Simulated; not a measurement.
# Collinear magnetic orders of MnO2

Does MnO2 prefer parallel or opposed moments?

Method: PBEsol with U = 4 eV on Mn d; plane-wave spin-polarised DFT, collinear, default PAW files, self-consistent single point.

## Step 1: The structure

It takes space group R-3m (No. 166, trigonal). Conventional cell: a = 2.856 Å, b = 2.856 Å, c = 27.638 Å, α = 90.00°, β = 90.00°, γ = 120.00°. Nearest to Mn lie 6 O at 1.90 Å. O has 3 Mn at 1.90 Å nearest. Nearest to O lie 3 Mn at 1.90 Å. Farther neighbours and most contacts between anions are not listed.

## Step 2: Run 1 (ferro ++)

The first start has every moment pointing the same way.

input.yaml

```yaml
crystal:
  lattice:
    - [1.4277943513, 0.8243374531, 9.2127033382]
    - [-1.4277943513, 0.8243374531, 9.2127033382]
    - [0.0, -1.6486749062, 9.2127033382]
  atoms:
    - { symbol: Mn, position: [0.5, 0.5, 0.5], spin: 4.5 }
    - { symbol: Mn, position: [0.0, 0.0, 0.0], spin: 4.5 }
    - { symbol: O, position: [0.3677234, 0.3677234, 0.3677234] }
    - { symbol: O, position: [0.79895056, 0.79895056, 0.79895056] }
    - { symbol: O, position: [0.20104944, 0.20104944, 0.20104944] }
    - { symbol: O, position: [0.6322766, 0.6322766, 0.6322766] }
magnetization:
  spin_polarized: true
kpoints:
  mp_grid: { grid: [12, 12, 12] }
hamiltonian:
  xc: pbesol
  hubbard:
    sites: [{ species: Mn, l: d, u_eff: 4.0 }]
    projectors: ortho-atomic
scf:
  occupations: { method: fermi_dirac, width: 0.05 }
checkpoint:
  write: ground.run
  compress: false
  write_wavefunctions: false
  write_every: 100000
```

Command:

```console
$ dft run input.yaml --threads 4 --pin off --max-ram 8192MiB --backend cpu --events-out ev --progress --plain --runs-dir out
```

Numbers of over 12 decimals in the logs are rounded to 6 here.

The program printed:

```text
basis.fft_grid_basis auto: the FFT boxes are laid along the combinations [[1, 0, -1], [0, 1, -1], [0, 0, 1]] of the cell's own vectors, 2.856, 2.856 and 9.359 Å long. The dense box has 20×20×64 points. Along the cell's own vectors, as sized, it would have 64×64×64, 10.24 times as many. Of the 12 symmetry operations that the crystal satisfies within crystal.symmetry.tolerance (time reversal apart; of a slab, those tha [...]
Engine: dft, aarch64-unknown-linux-gnu
Pseudopotentials: kind: paw
Pseudopotential: Mn, paw, valence charge 15, recommended cutoff 420 eV (normal), Mn.paw
Pseudopotential: O, paw, valence charge 6, recommended cutoff 420 eV (normal), O.paw
Functional definition: PBEsol
  exchange = pbesol_x
  correlation = pbesol_c
Crystal: 6 atoms, lattice volume = 65.059 Å³
Basis set: ecut = 420 eV, 1279 PW (Γ), FFT grids on a1−a3, a2−a3, a3
Bands: 38, of which v1, the nominal top of the filled ones, is band 27 counted from 1 (26 counted from 0)
Symmetry: 12 space group operations
Space group: R-3m (ITA 166), of the structure as read, at distance tolerance 4.0e-5 Å
Magnetic group: BNS 166.97 (UNI 1327), of the structure as read, at distance tolerance 4.0e-5 Å
k-points: 189 of 1728
Non-local potential: Mn, projectors of the file, l = 0: 3, l = 1: 2, l = 2: 3, l = 3: 1
Non-local potential: O, projectors of the file, l = 0: 2, l = 1: 2, l = 2: 1
PAW form: soft (Blöchl's): semilocal exchange-correlation on the pseudo side does not see the compensation charge
PAW frozen core: Mn, regenerated for the run's functional, and the local potential with it (the file was generated under x = pbe(κ = 0.804, μ = 0.219515), c = pbe(β = 0.066725))
PAW frozen core: O, regenerated for the run's functional, and the local potential with it (the file was generated under x = pbe(κ = 0.804, μ = 0.219515), c = pbe(β = 0.066725))
PAW one-centre angular grid: Mn, 590 points (default); XC on 64 Gauss nodes
PAW one-centre angular grid: O, 110 points (default); XC on 64 Gauss nodes
Initial density: superposition of atomic densities (chi_scale 0.1, normalization cell, long waves kept (reshape's long-wave potential 0.12 eV rms))
Starting moments: Σ|m| = 9 μB on 2 of 6 sites
Initial wavefunctions: pseudopotential atomic-orbital guess
Functional: x = pbesol(κ = 0.804, μ = 0.123457), c = pbesol(β = 0.046)
SCF iter   1: F=—  HF=-9976.539697 eV  |F-HF|=—  |Δ(HF+E_count)|=         —  Δρ=1.25e-1 (↑8.70e-2 ↓1.25e-1)  dr2=2.69e1  dr2_m=1.37e0  M=6.052 μB ∫|m|=8.025 μB  β_m=0.30  ethr=3.10e-3  ⟨swp⟩=6.5  Hψ=56879  notcnv=0
preconditioner: auto → Kerker (q_TF=auto, 2.645 Å⁻¹)  [metal: Δε(μ)=0.013 eV  Ē_g=12.928 eV  σ=0.050 eV  W_gap=0.06  n_scr=18 (ndim 8)  ℏωp=28.4 eV  f_vac=0.084  D(μ)=0.84/eV (n_scr^D=4)]
spin=Collinear: Kerker preconditioning applied to the charge; magnetization (m = ρ↑ − ρ↓) channel mixes plain (no charge-response kernel on spin).
SCF iter   2: F=—  HF=-9974.170643 eV  |F-HF|=—  |Δ(HF+E_count)|=    2.37e0  Δρ=4.99e-2 (↑4.98e-2 ↓4.99e-2)  dr2=1.92e0  dr2_m=1.16e0  M=6.000 μB ∫|m|=8.152 μB  β_m=0.30  ethr=3.10e-3  ⟨swp⟩=3.1  Hψ=33473  notcnv=0  defer=845
preconditioner: auto → Resta (q_TF=auto, 2.645 Å⁻¹)  ε∞=5.5  [insulator: Δε(μ)=1.023 eV  Ē_g=13.400 eV  σ=0.050 eV  W_gap=1.00  n_scr=18 (ndim 8)  ℏωp=28.4 eV  f_vac=0.067  D(μ)=0.00/eV (n_scr^D=0)  ε∞_Penn≈5.5]
spin=Collinear: Resta preconditioning applied to the charge; magnetization (m = ρ↑ − ρ↓) channel mixes plain (no charge-response kernel on spin).
SCF iter   3: F=—  HF=-9974.644723 eV  |F-HF|=—  |Δ(HF+E_count)|=   4.74e-1  Δρ=3.98e-2 (↑3.98e-2 ↓3.56e-2)  dr2=1.09e0  dr2_m=6.68e-1  M=6.000 μB ∫|m|=8.008 μB  β_m=0.30  ethr=3.10e-3  ⟨swp⟩=2.0  Hψ=18218  notcnv=0  defer=1029
SCF iter   4: F=—  HF=-9974.821726 eV  |F-HF|=—  |Δ(HF+E_count)|=   1.77e-1  Δρ=2.70e-2 (↑2.70e-2 ↓2.29e-2)  dr2=6.87e-2  dr2_m=3.54e-1  M=6.000 μB ∫|m|=7.877 μB  β_m=0.30  ethr=2.02e-3  ⟨swp⟩=3.3  Hψ=26469  notcnv=0  defer=1058
SCF iter   5: F=—  HF=-9975.035394 eV  |F-HF|=—  |Δ(HF+E_count)|=   2.14e-1  Δρ=2.46e-2 (↑2.46e-2 ↓1.66e-2)  dr2=8.12e-2  dr2_m=2.42e-1  M=6.000 μB ∫|m|=7.736 μB  β_m=0.30  ethr=1.27e-4  ⟨swp⟩=2.4  Hψ=24200  notcnv=0  defer=1082
SCF iter   6: F=—  HF=-9975.160663 eV  |F-HF|=—  |Δ(HF+E_count)|=   1.25e-1  Δρ=1.54e-2 (↑1.54e-2 ↓1.52e-2)  dr2=3.28e-3  dr2_m=1.39e-1  M=6.000 μB ∫|m|=7.648 μB  β_m=0.30  ethr=1.27e-4  ⟨swp⟩=2.6  Hψ=23561  notcnv=0  defer=1131
SCF iter   7: F=—  HF=-9975.238178 eV  |F-HF|=—  |Δ(HF+E_count)|=   7.75e-2  Δρ=1.34e-2 (↑1.09e-2 ↓1.34e-2)  dr2=3.93e-3  dr2_m=8.75e-2  M=6.000 μB ∫|m|=7.563 μB  β_m=0.30  ethr=6.08e-6  ⟨swp⟩=2.0  Hψ=26881  notcnv=0  defer=1140
Mixer restart at iter 7: flushing history
spin-set hold released at iteration 7 (site moments contracting): the magnetisation degrees of freedom join the quasi-Newton model from the next iteration; the mixer history was flushed
SCF iter   8: F=—  HF=-9975.283249 eV  |F-HF|=—  |Δ(HF+E_count)|=   4.51e-2  Δρ=1.10e-2 (↑1.10e-2 ↓1.01e-2)  dr2=1.11e-3  dr2_m=6.59e-2  M=6.000 μB ∫|m|=7.478 μB  β_m=0.60  ethr=6.08e-6  ⟨swp⟩=2.0  Hψ=23362  notcnv=0  defer=1139
SCF iter   9: F=—  HF=-9975.378455 eV  |F-HF|=—  |Δ(HF+E_count)|=   9.52e-2  Δρ=1.01e-2 (↑3.50e-3 ↓1.01e-2)  dr2=9.94e-2  dr2_m=7.17e-3  M=6.000 μB ∫|m|=7.218 μB  β_m=0.54  ethr=2.06e-6  ⟨swp⟩=3.0  Hψ=34894  notcnv=0  defer=1149
SCF iter  10: F=—  HF=-9975.373373 eV  |F-HF|=—  |Δ(HF+E_count)|=   5.08e-3  Δρ=3.52e-3 (↑3.52e-3 ↓2.49e-3)  dr2=1.29e-3  dr2_m=5.19e-3  M=6.000 μB ∫|m|=7.068 μB  β_m=0.77  ethr=2.06e-6  ⟨swp⟩=2.9  Hψ=32658  notcnv=0  defer=1197
SCF iter  11: F=—  HF=-9975.376621 eV  |F-HF|=—  |Δ(HF+E_count)|=   3.25e-3  Δρ=7.25e-4 (↑2.00e-4 ↓7.25e-4)  dr2=2.10e-4  dr2_m=1.22e-4  M=6.000 μB ∫|m|=6.982 μB  β_m=0.89  ethr=2.06e-6  ⟨swp⟩=2.0  Hψ=22561  notcnv=0  defer=1203
SCF iter  12: F=—  HF=-9975.376680 eV  |F-HF|=—  |Δ(HF+E_count)|=   5.97e-5  Δρ=1.56e-4 (↑1.56e-4 ↓7.16e-5)  dr2=2.38e-5  dr2_m=2.58e-6  M=6.000 μB ∫|m|=6.964 μB  β_m=0.83  ethr=3.88e-7  ⟨swp⟩=1.6  Hψ=18162  notcnv=0  defer=1203
SCF iter  13: F=—  HF=-9975.376676 eV  |F-HF|=—  |Δ(HF+E_count)|=   4.39e-6  Δρ=3.37e-5 (↑3.37e-5 ↓3.32e-5)  dr2=1.51e-6  dr2_m=1.86e-7  M=6.000 μB ∫|m|=6.964 μB  β_m=0.82  ethr=4.40e-8  ⟨swp⟩=2.0  Hψ=20777  notcnv=0  defer=1203
SCF iter  14: F=—  HF=-9975.376677 eV  |F-HF|=—  |Δ(HF+E_count)|=   4.89e-7  Δρ=4.60e-5 (↑4.60e-5 ↓3.23e-5)  dr2=3.27e-6  dr2_m=5.39e-8  M=6.000 μB ∫|m|=6.964 μB  β_m=0.82  ethr=2.80e-9  ⟨swp⟩=2.0  Hψ=22610  notcnv=0  defer=1203
SCF iter  15: F=—  HF=-9975.376676 eV  |F-HF|=—  |Δ(HF+E_count)|=   4.35e-7  Δρ=1.19e-5 (↑1.19e-5 ↓8.29e-6)  dr2=2.15e-7  dr2_m=3.04e-9  M=6.000 μB ∫|m|=6.964 μB  β_m=0.91  ethr=2.80e-9  ⟨swp⟩=2.2  Hψ=20606  notcnv=0  defer=1203
SCF iter  16: F=-9975.376676 eV  HF=-9975.376676 eV  |F-HF|=4.62e-9  |Δ(HF+E_count)|=   2.28e-8  Δρ=1.69e-6 (↑1.56e-6 ↓1.69e-6)  dr2=7.40e-9  dr2_m=3.54e-11  M=6.000 μB ∫|m|=6.964 μB  ethr=1.85e-10  ⟨swp⟩=2.1  Hψ=26166  notcnv=0
SCF 1 converged in 16 iterations: F = -9975.376676 eV  dr2 = 7.40e-9
  greatest PAW one-centre occupation: 1.000 electrons in one spin orbital (limit 2), on the Mn atom at site 0 (counted from 0), in its partial waves of l = 1
SCF converged after 16 iterations
Magnetization: 6.0000 μB (30.0000 up, 24.0000 down)
Absolute magnetization: 6.9671 μB (∫|ρ↑−ρ↓|, with the PAW one-centre terms)
Spin contamination: 0.2443 ħ² per cell (⟨S²⟩ above its minimum at these occupations)
Per-site moments (μB) at R_I (Å): [(2.772454, 0.784960), (2.771431, 0.785001), (-0.104495, 0.785001), (-0.105027, 0.784960), (-0.105027, 0.784960), (-0.104495, 0.785001)]
Free energy (F): -9975.376676 eV
Harris-Foulkes:  -9975.376676 eV  (|F-HF|=4.62e-9)
Internal energy: -9975.376676 eV  (E = F + TS)
E sigma→0 (E₀):  -9975.376676 eV
Fermi energy:    8.206562 eV
--- Per-component energies (eV) ---
  E_band       = -739.519544
  E_kinetic    = 1295.981936
  E_local      = -7120.493745  (includes V_loc(G=0)·N_el)
  E_nonlocal   = 671.761751
  E_hartree    = 2901.513694
  E_xc         = -515.899716
  E_vxc        = -662.416297  (∫ρ·V_xc dr)
  E_hubbard    = 4.980988  (on-site DFT+U / exact-exchange correction)
  E_vhub       = -10.720104  (the Hubbard potential's part of the band-sum identity)
  E_paw        = -3138.800599  (= ΣΔE_a)
  E_vpaw       = -716.663423  (= ΣTr[D̂ρ^β])
  E_aug_tail   = 0.009561  (compensation charges beyond the density's cutoff)
  E_ewald      = -4074.911000
  E_core_change = 0.480452  (= ΣΔE_core)
  E_smearing   = -0.000000  (= −TS)
  E_closure    = 0.000000  (closes the sum)
  Σ components = -9975.376676   (vs F -9975.376676, Δ=0.00e0)
Occupation matrices written to <dir>
```

The job ended after 19 s (4 threads of Arm Neoverse V2, shared host; peak memory 0.99 GiB).

Site moment by atom:

| atom | site moment (μB) |
| --- | --- |
| Mn1 | 2.77 |
| Mn2 | 2.77 |
| O3 | -0.10 |
| O4 | -0.11 |
| O5 | -0.11 |
| O6 | -0.10 |

The run ends ferromagnetic, with moments up to 2.77 μB.

## Step 3: Start 2: antiferro q=(0,1/2,1/2) +−+−

Wavevectors q are in fractions of the reciprocal vectors of the first cell as typed.

Opposed moments come next; the k mesh has the same density, so that energies compare.

The shells start from the occupation matrices of the lowest run so far, in the hope that the orders share one orbital state.

The cell is doubled to 12 atoms to hold this order.

input.yaml

```yaml
crystal:
  lattice:
    - [1.4277943513, 0.8243374531, 9.2127033382]
    - [-2.8555887026, 1.6486749062, 18.4254066764]
    - [-1.4277943513, -0.8243374531, 18.4254066764]
  atoms:
    - { symbol: Mn, position: [0.5, 0.0, 0.5], spin: 4.5 }
    - { symbol: Mn, position: [0.5, 0.5, 0.5], spin: -4.5 }
    - { symbol: Mn, position: [0.0, 0.0, 0.0], spin: 4.5 }
    - { symbol: Mn, position: [0.0, 0.5, 0.0], spin: -4.5 }
    - { symbol: O, position: [0.3677234, 0.0, 0.3677234] }
    - { symbol: O, position: [0.3677234, 0.5, 0.3677234] }
    - { symbol: O, position: [0.79895056, 0.0, 0.79895056] }
    - { symbol: O, position: [0.79895056, 0.5, 0.79895056] }
    - { symbol: O, position: [0.20104944, 0.0, 0.20104944] }
    - { symbol: O, position: [0.20104944, 0.5, 0.20104944] }
    - { symbol: O, position: [0.6322766, 0.0, 0.6322766] }
    - { symbol: O, position: [0.6322766, 0.5, 0.6322766] }
magnetization:
  spin_polarized: true
kpoints:
  mp_grid: { grid: [12, 6, 12] }
hamiltonian:
  xc: pbesol
  hubbard:
    occupation_matrices:
      a0_more:
        matrix:
          - [0.992, 0.0, 0.0, 0.0, 0.0]
          - [0.0, 0.7584, 0.0, 0.0, 0.198]
          - [0.0, 0.0, 0.7584, 0.198, 0.0]
          - [0.0, 0.0, 0.198, 0.8261, 0.0]
          - [0.0, 0.198, 0.0, 0.0, 0.8261]
      a0_less:
        matrix:
          - [0.1031, 0.0, 0.0, 0.0, 0.0]
          - [0.0, 0.2357, 0.0, 0.0, -0.1149]
          - [0.0, 0.0, 0.2357, -0.1149, 0.0]
          - [0.0, 0.0, -0.1149, 0.2173, 0.0]
          - [0.0, -0.1149, 0.0, 0.0, 0.2173]
      a1_more:
        matrix:
          - [0.992, 0.0, 0.0, 0.0, 0.0]
          - [0.0, 0.7583, 0.0, 0.0, -0.1981]
          - [0.0, 0.0, 0.7583, -0.1981, 0.0]
          - [0.0, 0.0, -0.1981, 0.8261, 0.0]
          - [0.0, -0.1981, 0.0, 0.0, 0.8261]
      a1_less:
        matrix:
          - [0.1035, 0.0, 0.0, 0.0, 0.0]
          - [0.0, 0.2358, 0.0, 0.0, 0.1149]
          - [0.0, 0.0, 0.2358, 0.1149, 0.0]
          - [0.0, 0.0, 0.1149, 0.2173, 0.0]
          - [0.0, 0.1149, 0.0, 0.0, 0.2173]
    sites:
      - { site: 0, l: d, u_eff: 4.0, starting_ns: [{ spin: up, occupation_matrix: a0_more }, { spin: down, occupation_matrix: a0_less }] }
      - { site: 1, l: d, u_eff: 4.0, starting_ns: [{ spin: up, occupation_matrix: a0_less }, { spin: down, occupation_matrix: a0_more }] }
      - { site: 2, l: d, u_eff: 4.0, starting_ns: [{ spin: up, occupation_matrix: a1_more }, { spin: down, occupation_matrix: a1_less }] }
      - { site: 3, l: d, u_eff: 4.0, starting_ns: [{ spin: up, occupation_matrix: a1_less }, { spin: down, occupation_matrix: a1_more }] }
    projectors: ortho-atomic
scf:
  occupations: { method: fermi_dirac, width: 0.05 }
  lower_state_search: "off"
checkpoint:
  write: ground.run
  compress: false
  write_wavefunctions: false
  write_every: 100000
```

The program printed:

```text
[...]
Crystal: 12 atoms, lattice volume = 130.118 Å³
Basis set: ecut = 420 eV, 2561 PW (Γ), FFT grids on a1, a2−a3, −2a1+a3
Bands: 76, of which v1, the nominal top of the filled ones, is band 54 counted from 1 (53 counted from 0)
Symmetry: 4 space group operations
[...]
k-points: 260 of 864
[...]
Starting moments: Σ|m| = 18 μB on 4 of 12 sites
Starting magnetic order: antiferromagnet; a translation exchanges its spin sublattices: spin-degenerate at every k-point
[...]
SCF iter   1: F=—  HF=-19954.596082 eV  |F-HF|=—  |Δ(HF+E_count)|=         —  Δρ=1.23e-1 (↑1.23e-1 ↓1.23e-1)  dr2=6.21e1  dr2_m=5.25e0  M=0.000 μB ∫|m|=14.136 μB  β_m=0.30  ethr=3.10e-3  ⟨swp⟩=6.2  Hψ=73552  notcnv=0  defer=862
[...]
SCF iter  15: F=-19950.511220 eV  HF=-19950.511220 eV  |F-HF|=1.19e-9  |Δ(HF+E_count)|=   1.88e-9  Δρ=7.54e-7 (↑7.54e-7 ↓7.54e-7)  dr2=1.82e-9  dr2_m=1.92e-10  M=0.000 μB ∫|m|=13.529 μB  ethr=2.89e-11  ⟨swp⟩=1.1  Hψ=44161  notcnv=0
SCF 1 converged in 15 iterations: F = -19950.511220 eV  dr2 = 1.82e-9
[...]
SCF converged after 15 iterations
an eigenvalue changed by more than its tolerance at an iteration that met the thresholds in force, so the SCF went on 1 time: the last check found none over its tolerance
Magnetization: 0.0000 μB (54.0000 up, 54.0000 down)
Absolute magnetization: 13.5899 μB (∫|ρ↑−ρ↓|, with the PAW one-centre terms)
[...]
Per-site moments (μB) at R_I (Å): [(2.679085, 0.784960), (-2.679085, 0.784960), (2.677790, 0.785001), (-2.677790, 0.785001), (0.029516, 0.785001), (-0.029516, 0.785001), (0.028566, 0.784960), (-0.028566, 0.784960), (0.028566, 0.784960), (-0.028566, 0.784960), (0.029516, 0.785001), (-0.029516, 0.785001)]
Free energy (F): -19950.511220 eV
[...]
Internal energy: -19950.511220 eV  (E = F + TS)
E sigma→0 (E₀):  -19950.511220 eV
Fermi energy:    8.124755 eV
[...]
--- Specified on-site occupations, and those of the state reported ---
  electrons in the specified blocks: 20.6812 specified, 20.7173 found
  site 3 (l=d) ↓: largest change of an orbital's occupation 0.0379; electrons 4.1608 specified, 4.1149 found; spectral distance 0.0392
  site 2 (l=d) ↑: largest change of an orbital's occupation 0.0379; electrons 4.1608 specified, 4.1149 found; spectral distance 0.0392
[...]
Occupation matrices written to <dir>
```

The job ended after 68 s (4 threads; peak memory 3.4 GiB).

Site moment by atom:

| atom | site moment (μB) |
| --- | --- |
| Mn1 | 2.68 |
| Mn2 | -2.68 |
| Mn3 | 2.68 |
| Mn4 | -2.68 |
| O5 | 0.03 |
| O6 | -0.03 |
| O7 | 0.03 |
| O8 | -0.03 |
| O9 | 0.03 |
| O10 | -0.03 |
| O11 | 0.03 |
| O12 | -0.03 |

The run ends antiferromagnetic, with moments up to 2.68 μB, 20.2 meV an atom above the first run in free energy.

## Step 4: Order 3, typed as antiferro +−

The density is converged from the given moments; the state reached depends on that start.

The shells start from the occupation matrices of the lowest run so far, in the hope that the orders share one orbital state.

input.yaml

```yaml
crystal:
  lattice:
    - [1.4277943513, 0.8243374531, 9.2127033382]
    - [-1.4277943513, 0.8243374531, 9.2127033382]
    - [0.0, -1.6486749062, 9.2127033382]
  atoms:
    - { symbol: Mn, position: [0.5, 0.5, 0.5], spin: 4.5 }
    - { symbol: Mn, position: [0.0, 0.0, 0.0], spin: -4.5 }
    - { symbol: O, position: [0.3677234, 0.3677234, 0.3677234] }
    - { symbol: O, position: [0.79895056, 0.79895056, 0.79895056] }
    - { symbol: O, position: [0.20104944, 0.20104944, 0.20104944] }
    - { symbol: O, position: [0.6322766, 0.6322766, 0.6322766] }
magnetization:
  spin_polarized: true
kpoints:
  mp_grid: { grid: [12, 12, 12] }
hamiltonian:
  xc: pbesol
  hubbard:
    occupation_matrices:
      a0_more:
        matrix:
          - [0.992, 0.0, 0.0, 0.0, 0.0]
          - [0.0, 0.7584, 0.0, 0.0, 0.198]
          - [0.0, 0.0, 0.7584, 0.198, 0.0]
          - [0.0, 0.0, 0.198, 0.8261, 0.0]
          - [0.0, 0.198, 0.0, 0.0, 0.8261]
      a0_less:
        matrix:
          - [0.1031, 0.0, 0.0, 0.0, 0.0]
          - [0.0, 0.2357, 0.0, 0.0, -0.1149]
          - [0.0, 0.0, 0.2357, -0.1149, 0.0]
          - [0.0, 0.0, -0.1149, 0.2173, 0.0]
          - [0.0, -0.1149, 0.0, 0.0, 0.2173]
      a1_more:
        matrix:
          - [0.992, 0.0, 0.0, 0.0, 0.0]
          - [0.0, 0.7583, 0.0, 0.0, -0.1981]
          - [0.0, 0.0, 0.7583, -0.1981, 0.0]
          - [0.0, 0.0, -0.1981, 0.8261, 0.0]
          - [0.0, -0.1981, 0.0, 0.0, 0.8261]
      a1_less:
        matrix:
          - [0.1035, 0.0, 0.0, 0.0, 0.0]
          - [0.0, 0.2358, 0.0, 0.0, 0.1149]
          - [0.0, 0.0, 0.2358, 0.1149, 0.0]
          - [0.0, 0.0, 0.1149, 0.2173, 0.0]
          - [0.0, 0.1149, 0.0, 0.0, 0.2173]
    sites:
      - { site: 0, l: d, u_eff: 4.0, starting_ns: [{ spin: up, occupation_matrix: a0_more }, { spin: down, occupation_matrix: a0_less }] }
      - { site: 1, l: d, u_eff: 4.0, starting_ns: [{ spin: up, occupation_matrix: a1_less }, { spin: down, occupation_matrix: a1_more }] }
    projectors: ortho-atomic
scf:
  occupations: { method: fermi_dirac, width: 0.05 }
  lower_state_search: "off"
checkpoint:
  write: ground.run
  compress: false
  write_wavefunctions: false
  write_every: 100000
```

The program printed:

```text
[...]
Crystal: 6 atoms, lattice volume = 65.059 Å³
Basis set: ecut = 420 eV, 1279 PW (Γ), FFT grids on a1−a3, a2−a3, a3
Bands: 38, of which v1, the nominal top of the filled ones, is band 27 counted from 1 (26 counted from 0)
Symmetry: 12 space group operations
[...]
k-points: 189 of 1728
[...]
Starting moments: Σ|m| = 9 μB on 2 of 6 sites
[...]
Free energy (F): -9975.373989 eV
[...]
Internal energy: -9975.373989 eV  (E = F + TS)
E sigma→0 (E₀):  -9975.373989 eV
Fermi energy:    8.227907 eV
[...]
--- Specified on-site occupations, and those of the state reported ---
  electrons in the specified blocks: 10.3406 specified, 10.3409 found
[...]
Occupation matrices written to <dir>
[key lines of the parts left out:]
SCF converged after 15 iterations
Magnetization: -0.0000 μB (27.0000 up, 27.0000 down)
```

It took 17 s on 4 threads; peak memory 0.97 GiB.

Site moment by atom:

| atom | site moment (μB) |
| --- | --- |
| Mn1 | 2.77 |
| Mn2 | -2.77 |
| O3 | 0.10 |
| O4 | -0.10 |
| O5 | -0.10 |
| O6 | 0.10 |

The run ends antiferromagnetic, with moments up to 2.77 μB, 0.448 meV an atom above the first run in free energy.

(Part 1 of 2 ends here.)

[Logs and program files are shortened in this print: banners, set-up blocks, solver, clock and traceback lines can be left out without a mark of their own.]

[Logs are printed without paths, hosts, clocks, repeated set-up lines and the standing remarks that a program may print on its own settings, such as how far it seeks lower states.]

[Hosts, paths, dates, database ids (printed as entryN), source tags and the programs' standing remarks are cut or masked in the printed files.]

[Where a cell is said to come from a database of computed structures, the database is the Materials Project.]
